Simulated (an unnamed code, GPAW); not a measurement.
# Cost against accuracy in the optics of TiMn3P (model structure), part 2 of 2

Settings are changed, step by step, from a base run on TiMn3P (model structure). The cell was made here by substitution or stacking, whether or not such a phase is known. It was built so: All N replaced by P and Sn replaced by Ti in the Pm-3m structure of Mn3SnN. The cell is first relaxed with the unnamed code.

GPAW 26.7.0; DFT, revPBE, plane-wave PAW (GPAW data sets), scalar-relativistic, RPA, optical limit.

So far. Step 3 (Ground state): There are states at the Fermi level within the smearing, so the occupations stay smeared and the carriers get a Drude term.

**7. Fewer bands**

Against step 5, at the same geometry, the band count changes.

How many empty bands does the window need?

File df.py:

```python
from gpaw.response.df import DielectricFunction

df = DielectricFunction('full.gpw', frequencies={'type': 'nonlinear', 'domega0': 0.03, 'omega2': 8},
                        ecut=50,
                        eta=0.1,
                        nbands=40,
                        rate=0.2,
                        txt='df.txt')
for direction in ['x']:
    df.get_dielectric_function(xc='RPA', direction=direction, filename=f'df_{direction}.csv')
```

Command:

```bash
$ OMP_NUM_THREADS=1 python df.py
```

Output:

```text
Using integrator: PointIntegrator
NonLinearFrequencyDescriptor(from 0.000 to 84.484 eV, 525 points)
Nonperiodic BCs:  [False False False]
Using integrator: PointIntegrator
NonLinearFrequencyDescriptor(from 0.000 to 84.484 eV, 525 points)
Nonperiodic BCs:  [False False False]
Using integrator: PointIntegrator

Calculating chi0 body with:
    Ground state adapter containing:
    Number of spins: 2
    Number of kpoints: 512
    Number of irreducible kpoints: 35
    Number of completely occupied states: 25
    Number of partially occupied states: 38

[...]
Integral kind: spectral function wings

Calculating drude chi0 with:
    Number of frequency points:525
    Plasma frequency decay rate: 0.2 eV

    Ground state adapter containing:
    Number of spins: 2
    Number of kpoints: 512
    Number of irreducible kpoints: 35
    Number of completely occupied states: 25
    Number of partially occupied states: 38

Symmetries of q_c:
    Direct symmetries (Uq -> q): 48
    Indirect symmetries (TUq -> q): 0
In total 48 allowed symmetries.

35 groups of equivalent kpoints. 93.1640625% reduction.

Integral kind: intraband
Plasma frequency:
[[2.43+0.j 0.  +0.j 0.  +0.j]
 [0.  +0.j 2.43+0.j 0.  +0.j]
 [0.  +0.j 0.  +0.j 2.43+0.j]]
```

The runs together. Table of Im ε by photon energy; read off at these points:

```
photon energy (eV)  base run  fewer bands
              1.00      25.7         25.7
              1.50      20.0         19.9
              2.00      16.3         16.3
              2.50      12.5         12.4
              2.94      13.1         12.3
              3.00      12.8         12.0
              3.50      8.80         7.77
              4.00      7.34         5.54
              4.50      6.19         3.86
              4.75      7.38         3.82
              5.00      6.97         3.40
              5.50      5.89         2.46
              6.00      6.08         2.35
              6.50      5.58         1.50
              7.00      4.98         1.08
              7.50      3.60        0.560
              8.00      3.18            -
              8.50      3.20            -
              9.00      3.33            -
              9.50      3.05            -
             10.00      2.29            -
             10.50      1.84            -
             11.00      1.53            -
             11.50      1.33            -
             12.00      1.76            -
             12.50      1.13            -
             13.00     0.929            -
             13.50     0.940            -
             14.00     0.763            -
             14.50     0.780            -
```

The most distinct maxima of the Im ε (base run) lie at 2.94 and 4.75 eV, the highest at 2.94 eV. 

**8. Local-field cutoff, 130 eV**

Local fields come from the short-wavelength part of the response; the cutoff sets how many plane waves describe it.

Changes to df.py since step 7:

```diff
@@ -3,5 +3,5 @@
 df = DielectricFunction('full.gpw', frequencies={'type': 'nonlinear', 'domega0': 0.03, 'omega2': 8},
-                        ecut=50,
+                        ecut=130,
                         eta=0.1,
-                        nbands=40,
+                        nbands=59,
                         rate=0.2,
```

Command:

```bash
$ OMP_NUM_THREADS=1 python df.py
```

Output:

```text
Using integrator: PointIntegrator
NonLinearFrequencyDescriptor(from 0.000 to 99.342 eV, 540 points)
Nonperiodic BCs:  [False False False]
Using integrator: PointIntegrator
NonLinearFrequencyDescriptor(from 0.000 to 99.342 eV, 540 points)
Nonperiodic BCs:  [False False False]
Using integrator: PointIntegrator

Calculating chi0 body with:
    Ground state adapter containing:
    Number of spins: 2
    Number of kpoints: 512
    Number of irreducible kpoints: 35
    Number of completely occupied states: 25
    Number of partially occupied states: 38

[...]
Integral kind: spectral function wings

Calculating drude chi0 with:
    Number of frequency points:540
    Plasma frequency decay rate: 0.2 eV

    Ground state adapter containing:
    Number of spins: 2
    Number of kpoints: 512
    Number of irreducible kpoints: 35
    Number of completely occupied states: 25
    Number of partially occupied states: 38

Symmetries of q_c:
    Direct symmetries (Uq -> q): 48
    Indirect symmetries (TUq -> q): 0
In total 48 allowed symmetries.

35 groups of equivalent kpoints. 93.1640625% reduction.

Integral kind: intraband
Plasma frequency:
[[2.43+0.j 0.  +0.j 0.  +0.j]
 [0.  +0.j 2.43+0.j 0.  +0.j]
 [0.  +0.j 0.  +0.j 2.43+0.j]]
```

The runs together. Im ε against photon energy; read off at these points:

```
photon energy (eV)  base run  local-field cutoff, 130 eV
              1.00      25.7                        25.7
              1.50      20.0                        19.7
              2.00      16.3                        16.0
              2.50      12.5                        12.3
              2.94      13.1                        12.8
              3.00      12.8                        12.6
              3.50      8.80                        8.63
              4.00      7.34                        7.16
              4.50      6.19                        5.99
              4.75      7.38                        7.18
              5.00      6.97                        6.83
              5.50      5.89                        5.81
              6.00      6.08                        6.02
              6.50      5.58                        5.53
              7.00      4.98                        4.97
              7.50      3.60                        3.59
              8.00      3.18                        3.16
              8.50      3.20                        3.14
              9.00      3.33                        3.30
              9.50      3.05                        3.04
             10.00      2.29                        2.30
             10.50      1.84                        1.85
             11.00      1.53                        1.53
             11.50      1.33                        1.32
             12.00      1.76                        1.78
             12.50      1.13                        1.14
             13.00     0.929                       0.933
             13.50     0.940                       0.942
             14.00     0.763                       0.765
             14.50     0.780                       0.780
```

The most distinct maxima of the Im ε (base run) lie at 2.94 and 4.75 eV, the highest at 2.94 eV. 

**9. Summary of results**

**Reading.** The carriers' damping of 0.2 eV is typed, not computed; it shapes the response at the lowest energies. The magnetic state comes from one start and need not be the lowest. In this version of GPAW the matrix elements of the optical limit are incomplete, which can lower ε − 1 by up to a tenth where first-row anions or d states rule, and shift it by more in d metals. GPAW's carrier term has the form −ωp²/(ω + i·rate)², which damps like twice the rate and fails at low energy, so the curves leave the lowest energies out. In the base run the sum runs over mesh points 0.18 Å⁻¹ apart with no interpolation, so peaks are partly noise of the mesh, and the Drude plasma energy, a sum over the Fermi surface, isn't converged.

[Machine, clock and banner lines and Python warnings are left out of the logs.]

[Logs are printed without paths, hosts, clocks, repeated set-up lines and the standing remarks that a program may print on its own settings, such as how far it seeks lower states.]

[Hosts, paths, dates, database ids (printed as entryN), source tags and the programs' standing remarks are cut or masked in the printed files.]
